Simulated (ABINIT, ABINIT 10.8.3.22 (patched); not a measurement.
# NaHO (R3m): RPA correlation energy against the basis

How does the RPA correlation energy of NaHO (R3m) approach its basis limit?

Program: ABINIT 10.8.3.22 (patched build). Level of theory: LDA and many-body steps on it, plane waves. Results are calculated unless marked as measured.

**1. The structure**

The structure is trigonal, space group R3m (No. 160). The conventional cell has a = 3.811 Å, b = 3.811 Å, c = 7.622 Å, α = 90.00°, β = 90.00°, γ = 120.00°. Nearest to Na lie 3 H at 2.26 Å and 6 O at 2.44 to 2.65 Å. Nearest to H lie 1 O at 0.97 Å and 3 Na at 2.26 Å. O has 1 H at 0.97 Å and 6 Na at 2.44 to 2.65 Å nearest. Farther neighbours and most contacts between anions are not listed.

The cell and positions are those that the Materials Project relaxed with its own functionals (PBE, PBE+U or r2SCAN), kept fixed.

**2. Empty states on the mesh, 4×4×4 mesh, 113 bands**

This step: ABINIT 10.8.3.22 (patched build); DFT, LDA, plane waves, norm-conserving pseudopotentials.

The sums over transitions need many empty states on a uniform mesh; this step solves for them.

Contents of run.abi:

```
acell 3*1.0 Angstrom
rprim 
  1.905653384186 1.100229494321 2.540512334809
  -1.905653384186 1.100229494321 2.540512334809
  -0.000000000000 -2.200458988704 2.540512334782
ntypat 3
znucl 11 1 8
natom 3
typat 1 2 3
xred 
  0.014030000000 0.014030000000 0.014030000000
  0.613306000000 0.613306000000 0.613306000000
  0.485869000000 0.485869000000 0.485869000000
pp_dirpath "pseudos"
pseudos "Na.upf, H.upf, O.upf"
ecut 38
ngkpt 4 4 4
nshiftk 1
shiftk 0 0 0
kptopt 1
chksymbreak 0
iscf -2
irdden 1
istwfk *1
nband 113
nbdbuf 10
tolwfr 1e-09
nstep 60
prtvol 0
indata_prefix "in"
outdata_prefix "out"
tmpdata_prefix "tmp"
```

Started as:

```
$ abinit run.abi > log
```

Numbers of over 12 decimals in the logs are rounded to 6 here.

Output:

```text
.Version 10.8.3.22 of ABINIT. v10.8.2 released Aug 2026.

 Symmetries : space group R3 m (#160); Bravais hR (rhombohedral)
[... echo of the input left out ...]
== DATASET  1 ==================================================================
-   mpi_nproc: 1, omp_nthreads: -1 (-1 if OMP is not activated)

--- !DatasetInfo
iteration_state: {dtset: 1, }
dimensions: {natom: 3, nkpt: 13, mband: 113, nsppol: 1, nspinor: 1, nspden: 1, mpw: 2428, }
cutoff_energies: {ecut:  38.0, pawecutdg:  -1.0, }
electrons: {nelect:   1.60000000E+01, charge:   0.00000000E+00, occopt:   1.00000000E+00, tsmear:   1.00000000E-02, }

 Real(R)+Recip(G) space primitive vectors, cartesian coordinates (Bohr,Bohr^-1):
 R(1)=  3.6011630  2.0791324  4.8008725  G(1)=  0.1388440  0.0801616  0.0694318
 R(2)= -3.6011630  2.0791324  4.8008725  G(2)= -0.1388440  0.0801616  0.0694318
 R(3)=  0.0000000 -4.1582648  4.8008725  G(3)=  0.0000000 -0.1603233  0.0694318
 Unit cell volume ucvol=  2.1567329E+02 bohr^3
 Angles (23,13,12)=  6.90815328E+01  6.90815328E+01  6.90815328E+01 degrees

 getcut: wavevector=  0.0000  0.0000  0.0000  ngfft=  36  36  36
         ecut(hartree)=     38.000   => boxcut(ratio)=   2.04363

--- Pseudopotential description ------------------------------------------------
- Na Generated using ONCVPSP code by D. R. Hamann
- 11.00000   9.00000  180309                  znucl, zion, pspdat
12 -1012 1 -1 1968                            pspcod,pspxc,lmax,lloc,mmax
     nproj     2     2     0
  pspatm : epsatm=    9.37365322
         --- l  ekb(1:nproj) -->
             0    2.664741   -0.674314
             1   -6.796556   -2.419774
 pspatm: atomic psp has been read  and splines computed

- H Generated using ONCVPSP code by D. R. Hamann
-  1.00000   1.00000  180309                  znucl, zion, pspdat
12 -1012 1 -1 1180                            pspcod,pspxc,lmax,lloc,mmax
     nproj     2     1     0
  pspatm : epsatm=    0.35439867
         --- l  ekb(1:nproj) -->
             0   -1.665338   -0.519510
             1   -0.275071
 pspatm: atomic psp has been read  and splines computed

- O Generated using ONCVPSP code by D. R. Hamann
-  8.00000   6.00000  201201                  znucl, zion, pspdat
12 -1012 2 -1 926                             pspcod,pspxc,lmax,lloc,mmax
     nproj     2     2     1
  pspatm : epsatm=    6.27558587
         --- l  ekb(1:nproj) -->
[...]
2   -1.033686
 pspatm: atomic psp has been read  and splines computed

--------------------------------------------------------------------------------

================================================================================
 prteigrs : about to open file out_EIG
 Non-SCF case, kpt    1 (  0.00000  0.00000  0.00000), residuals and eigenvalues=
  2.01E-10  8.42E-11  5.75E-10  2.98E-11  2.34E-10  5.47E-11  1.45E-10  4.23E-10
  9.95E-10  4.72E-11  6.50E-10  4.69E-10  1.70E-10  2.26E-10  8.55E-10  1.83E-10
  7.95E-10  8.07E-10  2.86E-11  4.27E-10  2.83E-10  5.57E-10  2.38E-11  3.29E-10
[...]
3.05E-04
 -1.8105E+00 -7.9962E-01 -7.9962E-01 -7.9887E-01 -6.4460E-01 -1.4598E-01
 -2.5807E-02 -2.5807E-02  8.7194E-02  4.4655E-01  4.4655E-01  4.5892E-01
  5.9542E-01  6.3627E-01  6.3627E-01  7.0792E-01  7.0792E-01  8.2733E-01
[...]
4.0702E+00  4.0809E+00  4.1754E+00  4.1754E+00  4.1984E+00  4.2529E+00
  4.2774E+00  4.2912E+00  4.2912E+00  4.3555E+00  4.3555E+00  4.4560E+00
  4.4560E+00  4.4890E+00  4.5149E+00  4.6465E+00  4.6485E+00
 prteigrs : prtvol=0 or 1, do not print more k-points.

--- !ResultsGS
iteration_state: {dtset: 1, }
comment   : Summary of ground state results
lattice_vectors:
- [  3.6011630,   2.0791324,   4.8008725, ]
- [ -3.6011630,   2.0791324,   4.8008725, ]
- [ -0.0000000,  -4.1582648,   4.8008725, ]
lattice_lengths: [   6.35134,    6.35134,    6.35134, ]
lattice_angles: [ 69.082,  69.082,  69.082, ] # degrees, (23, 13, 12)
lattice_volume:   2.1567329E+02
convergence: {deltae:  0.000E+00, res2:  0.000E+00, residm:  9.972E-10, diffor:  0.000E+00, }
etotal    :  -6.27573948E+01
entropy   :   0.00000000E+00
fermie    :  -2.58065891E-02
cartesian_stress_tensor: null
pressure_GPa: null
xred      :
- [  1.4030E-02,   1.4030E-02,   1.4030E-02, Na]
- [  6.1331E-01,   6.1331E-01,   6.1331E-01,  H]
- [  4.8587E-01,   4.8587E-01,   4.8587E-01,  O]
cartesian_forces: null
force_length_stats: {min: null, max: null, mean: null, }

 Integrated electronic density in atomic spheres:
 ------------------------------------------------
 Atom  Sphere_radius  Integrated_density
[...]
================================================================================

 ----iterations are completed or convergence reached----

 Mean square residual over all n,k,spin=   35.759E-11; max=  99.716E-11
 reduced coordinates (array xred) for    3 atoms
[...]
0.613306000000      0.613306000000      0.613306000000
       0.485869000000      0.485869000000      0.485869000000

 cartesian coordinates (angstrom) at end:
    1     -0.000000    -8.7e-13     0.106930
    2     -0.000000    -3.803e-11     4.674334
    3      0.000000    -3.012e-11     3.703069
 length scales=  1.889726125908  1.889726125908  1.889726125908 bohr
              =  1.000000000000  1.000000000000  1.000000000000 angstroms
 prteigrs : about to open file out_EIG
 Eigenvalues (hartree) for nkpt=  13  k points:
 kpt#   1, nband=113, wtk=  0.01563, kpt=  0.0000  0.0000  0.0000 (reduced coord)
[...]
4.07024    4.08089    4.17536    4.17536    4.19843    4.25291    4.27739    4.29117
   4.29117    4.35551    4.35551    4.45601    4.45602    4.48905    4.51485    4.64651
   4.64852
 prteigrs : prtvol=0 or 1, do not print more k-points.

== END DATASET(S) ==============================================================
================================================================================

 -outvars: echo values of variables after computation  --------
            nband         113
             nkpt          13
          spgroup         160
 [... the other variables as echoed above ...]

 Calculation completed.
```

Wall time 2.3 min (1 MPI rank of Arm Neoverse N1, shared host); peak memory 0.11 GiB.

Numbers from this step:

| Property | Result |
| --- | --- |
| gap | 3.075 eV |
| k of the valence top | 0, 0, 0 |
| k of the conduction bottom | 0, 0, 0 |
| least direct gap | 3.075 eV |
| k points computed | 13 |
| lowest point of the top converged band, above the valence top | 111.0954 eV |

On this mesh the gap is 3.075 eV.

The density comes from a self-consistent run that is not shown.

**3. RPA energy: 4×4×4 mesh, 23 bands, screening to 43.5 eV**

The RPA dielectric matrix is built and inverted for each q.

This step: RPA screening on LDA, plane waves, norm-conserving pseudopotentials.

Edit run.abi of step 2 so:

```diff
@@ -21,10 +21,15 @@
 chksymbreak 0
-iscf -2
-irdden 1
 istwfk *1
-nband 113
-nbdbuf 10
-tolwfr 1e-09
-nstep 60
-prtvol 0
+occopt 1
+irdwfk 1
+optdriver 3
+nband 23
+ecuteps 1.6
+inclvkb 2
+awtr 1
+symchi 1
+gwcalctyp 1
+nfreqre 0
+nfreqim 8
+gwrpacorr 1
 indata_prefix "in"
```

Started as:

```
$ abinit run.abi > log
```

Output:

```text
.Version 10.8.3.22 of ABINIT. v10.8.2 released Aug 2026.

 Symmetries : space group R3 m (#160); Bravais hR (rhombohedral)
[... echo of the input left out ...]
== DATASET  1 ==================================================================
-   mpi_nproc: 1, omp_nthreads: -1 (-1 if OMP is not activated)

--- !DatasetInfo
iteration_state: {dtset: 1, }
dimensions: {natom: 3, nkpt: 13, mband: 23, nsppol: 1, nspinor: 1, nspden: 1, mpw: 2428, }
cutoff_energies: {ecut:  38.0, pawecutdg:  -1.0, }
electrons: {nelect:   1.60000000E+01, charge:   0.00000000E+00, occopt:   1.00000000E+00, tsmear:   1.00000000E-02, }

 SCREENING: Calculation of the susceptibility and dielectric matrices

 Based on a program developped by R.W. Godby, V. Olevano, G. Onida, and L. Reining.
 Incorporated in ABINIT by V. Olevano, G.-M. Rignanese, and M. Torrent.
.Using double precision arithmetic ; gwpc =  8

[... cell and pseudopotentials left out ...]
--------------------------------------------------------------------------------

 ==== K-mesh for the wavefunctions ====
 Number of points in the irreducible wedge :    13
[... list of points left out ...]
 Together with  6 symmetry operations and time-reversal symmetry
 yields    64 points in the full Brillouin Zone.

 ==== Q-mesh for the screening function ====
 Number of points in the irreducible wedge :    13
[... list of points left out ...]
 Together with  6 symmetry operations and time-reversal symmetry
 yields    64 points in the full Brillouin Zone.

 setmesh: FFT mesh size selected  =    24x   24x   24
          total number of points  =        13824

 vcoul_init : cutoff-mode = AUXILIARY_FUNCTION
 q-points for optical limit:   1
     1)      0.000010    0.000020    0.000030

- screening: taking advantage of time-reversal symmetry
- Maximum band index for partially occupied states nbvw = 8
- Remaining bands to be divided among processors   nbcw = 15
- Number of bands treated by each node ~15

 Number of electrons calculated from density =   16.0000; Expected =   16.0000
 average of density, n =  0.074186
 r_s =    1.4764
 omega_plasma =   26.2735 [eV]

 calculating chi0 at frequencies [eV] :
  1    0.000000E+00    0.000000E+00
  2    0.000000E+00    1.343289E+03
  3    0.000000E+00    2.404413E+02
[...]
8    0.000000E+00    3.079585E+00
  9    0.000000E+00    5.512287E-01

--------------------------------------------------------------------------------
  q-point number  1        q = ( 0.000000, 0.000000, 0.000000) [r.l.u.]
--------------------------------------------------------------------------------
[... chi0 elements left out ...]
  [... further frequencies ...]

 For q-point:  0.000010 0.000020 0.000030
  dielectric constant =   2.3786
  dielectric constant without local fields =   2.5581

  Average fulfillment of the sum rule on Im[epsilon] for q-point    1 :     21.65  [%]
[... wings left out ...]
  q-point number  2        q = ( 0.250000, 0.000000, 0.000000) [r.l.u.]
--------------------------------------------------------------------------------
[... chi0 elements left out ...]
  [... further frequencies ...]

  Average fulfillment of the sum rule on Im[epsilon] for q-point    2 :     36.95  [%]

 [... 11 further q-points ...]
```

Wall time 22 s (1 MPI rank); peak memory 0.14 GiB.

Numbers from this step:

| Quantity | Value |
| --- | --- |
| ε∞ with local fields, on this mesh, along the program's q direction | 2.379 |
| the same without local fields | 2.558 |
| plasma frequency | 26.27 eV |
| plane waves in the screening matrix | 21 |
| RPA correlation energy | -2.992 eV |

Local fields lower ε∞ by 7 %. On a Γ-centred mesh this coarse the value itself is usually too large, while a short band sum pulls it down.

**4. RPA energy: 4×4×4 mesh, 41 bands, screening to 70.7 eV**

Edit run.abi of step 3 so:

```diff
@@ -25,4 +25,4 @@
 optdriver 3
-nband 23
-ecuteps 1.6
+nband 41
+ecuteps 2.6
 inclvkb 2
```

Started as:

```
$ abinit run.abi > log
```

Output:

```text
.Version 10.8.3.22 of ABINIT. v10.8.2 released Aug 2026.

 Symmetries : space group R3 m (#160); Bravais hR (rhombohedral)
[... echo of the input left out ...]
== DATASET  1 ==================================================================
-   mpi_nproc: 1, omp_nthreads: -1 (-1 if OMP is not activated)

--- !DatasetInfo
iteration_state: {dtset: 1, }
dimensions: {natom: 3, nkpt: 13, mband: 41, nsppol: 1, nspinor: 1, nspden: 1, mpw: 2428, }
cutoff_energies: {ecut:  38.0, pawecutdg:  -1.0, }
electrons: {nelect:   1.60000000E+01, charge:   0.00000000E+00, occopt:   1.00000000E+00, tsmear:   1.00000000E-02, }

 SCREENING: Calculation of the susceptibility and dielectric matrices

 Based on a program developped by R.W. Godby, V. Olevano, G. Onida, and L. Reining.
 Incorporated in ABINIT by V. Olevano, G.-M. Rignanese, and M. Torrent.
.Using double precision arithmetic ; gwpc =  8

[... cell and pseudopotentials left out ...]
--------------------------------------------------------------------------------

 ==== K-mesh for the wavefunctions ====
 Number of points in the irreducible wedge :    13
[...]
- Number of bands treated by each node ~33

 Number of electrons calculated from density =   16.0000; Expected =   16.0000
 average of density, n =  0.074186
 r_s =    1.4764
 omega_plasma =   26.2735 [eV]

 calculating chi0 at frequencies [eV] :
  1    0.000000E+00    0.000000E+00
  2    0.000000E+00    1.343289E+03
  3    0.000000E+00    2.404413E+02
[...]
8    0.000000E+00    3.079585E+00
  9    0.000000E+00    5.512287E-01

--------------------------------------------------------------------------------
  q-point number  1        q = ( 0.000000, 0.000000, 0.000000) [r.l.u.]
--------------------------------------------------------------------------------
[... chi0 elements left out ...]
  [... further frequencies ...]

 For q-point:  0.000010 0.000020 0.000030
  dielectric constant =   2.3898
  dielectric constant without local fields =   2.5976

  Average fulfillment of the sum rule on Im[epsilon] for q-point    1 :     39.96  [%]
[... wings left out ...]
  q-point number  2        q = ( 0.250000, 0.000000, 0.000000) [r.l.u.]
--------------------------------------------------------------------------------
[... chi0 elements left out ...]
  [... further frequencies ...]

  Average fulfillment of the sum rule on Im[epsilon] for q-point    2 :     54.47  [%]

 [... 11 further q-points ...]
```

Wall time 53 s (1 MPI rank); peak memory 0.19 GiB.

Numbers from this step:

- ε∞ with local fields, on this mesh, along the program's q direction: 2.390
- the same without local fields: 2.598
- plasma frequency: 26.27 eV
- plane waves in the screening matrix: 51
- RPA correlation energy: -5.986 eV

**5. RPA energy: 4×4×4 mesh, 69 bands, screening to 108.8 eV**

Edit run.abi of step 4 so:

```diff
@@ -25,4 +25,4 @@
 optdriver 3
-nband 41
-ecuteps 2.6
+nband 69
+ecuteps 4
 inclvkb 2
```

Started as:

```
$ abinit run.abi > log
```

Output:

```text
.Version 10.8.3.22 of ABINIT. v10.8.2 released Aug 2026.

 Symmetries : space group R3 m (#160); Bravais hR (rhombohedral)
[... echo of the input left out ...]
== DATASET  1 ==================================================================
-   mpi_nproc: 1, omp_nthreads: -1 (-1 if OMP is not activated)

--- !DatasetInfo
iteration_state: {dtset: 1, }
dimensions: {natom: 3, nkpt: 13, mband: 69, nsppol: 1, nspinor: 1, nspden: 1, mpw: 2428, }
cutoff_energies: {ecut:  38.0, pawecutdg:  -1.0, }
[...]
[... chi0 elements left out ...]
  [... further frequencies ...]

 For q-point:  0.000010 0.000020 0.000030
  dielectric constant =   2.3855
  dielectric constant without local fields =   2.6106

  Average fulfillment of the sum rule on Im[epsilon] for q-point    1 :     55.91  [%]
[... wings left out ...]
  q-point number  2        q = ( 0.250000, 0.000000, 0.000000) [r.l.u.]
--------------------------------------------------------------------------------
[... chi0 elements left out ...]
  [... further frequencies ...]

  Average fulfillment of the sum rule on Im[epsilon] for q-point    2 :     68.49  [%]

 [... 11 further q-points ...]
```

Wall time 2 min (1 MPI rank); peak memory 0.28 GiB.

Numbers from this step:

```yaml
eps_infinity_with_local_fields_on_this_mesh_along_the_program_s_q_direction: 2.385
the_same_without_local_fields: 2.611
plasma_frequency: 26.27 eV
plane_waves_in_the_screening_matrix: 89
rpa_correlation_energy: -8.757 eV
```

**6. RPA energy: 4×4×4 mesh, 103 bands, screening to 144.2 eV**

Edit run.abi of step 5 so:

```diff
@@ -25,4 +25,4 @@
 optdriver 3
-nband 69
-ecuteps 4
+nband 103
+ecuteps 5.3
 inclvkb 2
```

Started as:

```
$ abinit run.abi > log
```

Output:

```text
.Version 10.8.3.22 of ABINIT. v10.8.2 released Aug 2026.

 Symmetries : space group R3 m (#160); Bravais hR (rhombohedral)
[... echo of the input left out ...]
== DATASET  1 ==================================================================
-   mpi_nproc: 1, omp_nthreads: -1 (-1 if OMP is not activated)

--- !DatasetInfo
iteration_state: {dtset: 1, }
dimensions: {natom: 3, nkpt: 13, mband: 103, nsppol: 1, nspinor: 1, nspden: 1, mpw: 2428, }
cutoff_energies: {ecut:  38.0, pawecutdg:  -1.0, }
[...]
[... chi0 elements left out ...]
  [... further frequencies ...]

 For q-point:  0.000010 0.000020 0.000030
  dielectric constant =   2.3807
  dielectric constant without local fields =   2.6151

  Average fulfillment of the sum rule on Im[epsilon] for q-point    1 :     67.25  [%]
[... wings left out ...]
  q-point number  2        q = ( 0.250000, 0.000000, 0.000000) [r.l.u.]
--------------------------------------------------------------------------------
[... chi0 elements left out ...]
  [... further frequencies ...]

  Average fulfillment of the sum rule on Im[epsilon] for q-point    2 :     78.02  [%]

 [... 11 further q-points ...]
```

The job ended after 4.7 min (1 MPI rank; peak memory 0.43 GiB).

This step gave:

| Quantity | Value |
| --- | --- |
| ε∞ with local fields, on this mesh, along the program's q direction | 2.381 |
| the same without local fields | 2.615 |
| plasma frequency | 26.27 eV |
| plane waves in the screening matrix | 131 |
| RPA correlation energy | -10.99 eV |

**7. RPA energy: 4×4×4 mesh, 41 bands, screening to 136.1 eV, 14 frequencies**

Edit run.abi of step 6 so:

```diff
@@ -25,4 +25,4 @@
 optdriver 3
-nband 103
-ecuteps 5.3
+nband 41
+ecuteps 5
 inclvkb 2
@@ -32,3 +32,3 @@
 nfreqre 0
-nfreqim 8
+nfreqim 14
 gwrpacorr 1
```

Started as:

```
$ abinit run.abi > log
```

Output:

```text
.Version 10.8.3.22 of ABINIT. v10.8.2 released Aug 2026.

 Symmetries : space group R3 m (#160); Bravais hR (rhombohedral)
[... echo of the input left out ...]
== DATASET  1 ==================================================================
-   mpi_nproc: 1, omp_nthreads: -1 (-1 if OMP is not activated)

--- !DatasetInfo
iteration_state: {dtset: 1, }
dimensions: {natom: 3, nkpt: 13, mband: 41, nsppol: 1, nspinor: 1, nspden: 1, mpw: 2428, }
cutoff_energies: {ecut:  38.0, pawecutdg:  -1.0, }
[...]
[... chi0 elements left out ...]
  [... further frequencies ...]

 For q-point:  0.000010 0.000020 0.000030
  dielectric constant =   2.3720
  dielectric constant without local fields =   2.5976

  Average fulfillment of the sum rule on Im[epsilon] for q-point    1 :     38.08  [%]
[... wings left out ...]
  q-point number  2        q = ( 0.250000, 0.000000, 0.000000) [r.l.u.]
--------------------------------------------------------------------------------
[... chi0 elements left out ...]
  [... further frequencies ...]

  Average fulfillment of the sum rule on Im[epsilon] for q-point    2 :     53.76  [%]

 [... 11 further q-points ...]
```

It took 94 s on 1 MPI rank; peak memory 0.2 GiB.

Numbers from this step:

```
ε∞ with local fields, on this mesh, along the program's q direction : 2.372
the same without local fields                                       : 2.598
plasma frequency                                                    : 26.27 eV
plane waves in the screening matrix                                 : 113
RPA correlation energy                                              : -7.287 eV
```

**8. The rungs together**

Times are wall times on 1 MPI rank of Arm Neoverse N1, shared host, good to a factor of about two.

| bands | cutoff (eV) | plane waves | frequencies | E_c (eV/atom) | time |
| --- | --- | --- | --- | --- | --- |
| 23 | 43.5 | 21 | 8 | -0.997 | 22 s |
| 41 | 70.7 | 51 | 8 | -1.995 | 53 s |
| 69 | 108.8 | 89 | 8 | -2.919 | 2 min |
| 103 | 144.2 | 131 | 8 | -3.664 | 4.7 min |
| 41 | 136.1 | 113 | 14 | -2.429 | 94 s |

**9. Summary of results**

- 4×4×4 mesh, 23 bands, screening to 43.5 eV: -0.997 eV/atom
- 4×4×4 mesh, 41 bands, screening to 70.7 eV: -1.995 eV/atom
- 4×4×4 mesh, 69 bands, screening to 108.8 eV: -2.919 eV/atom
- 4×4×4 mesh, 103 bands, screening to 144.2 eV: -3.664 eV/atom
- limit by the two highest rungs: -5.08 eV/atom

**Reading.** Rows off the diagonal of bands and cutoff are checks and stay out of the ladder. The energy is still falling: −0.745 eV/atom over the last rung. A line in cutoff^(−3/2) puts the limit near -5.08 eV/atom, 39 % beyond the top rung; the pair below gives -3.94, so the estimate is rough. The value holds the valence electrons of these pseudopotentials alone, on one mesh; differences between structures converge far faster than the total.

[Paths, hosts, dates, memory and timing lines, banners, echoed tables and standing remarks are left out of the program output.]

[Logs are printed without paths, hosts, clocks, repeated set-up lines and the standing remarks that a program may print on its own settings, such as how far it seeks lower states.]

[Runs of the session that timed out or met a known fault of the program may be left out.]

[Hosts, paths, dates, database ids (printed as entryN), source tags and the programs' standing remarks are cut or masked in the printed files.]

[G0W0 gaps are taken among the corrected bands and points alone; a level outside them can change the order at an edge.]

[Where the unnamed code stands beside ABINIT at settings called matched, ABINIT's density can come from a denser mesh and the files from another edition; pairs whose starting gaps differed by over 0.03 eV were left out, so agreement reads better than it is.]
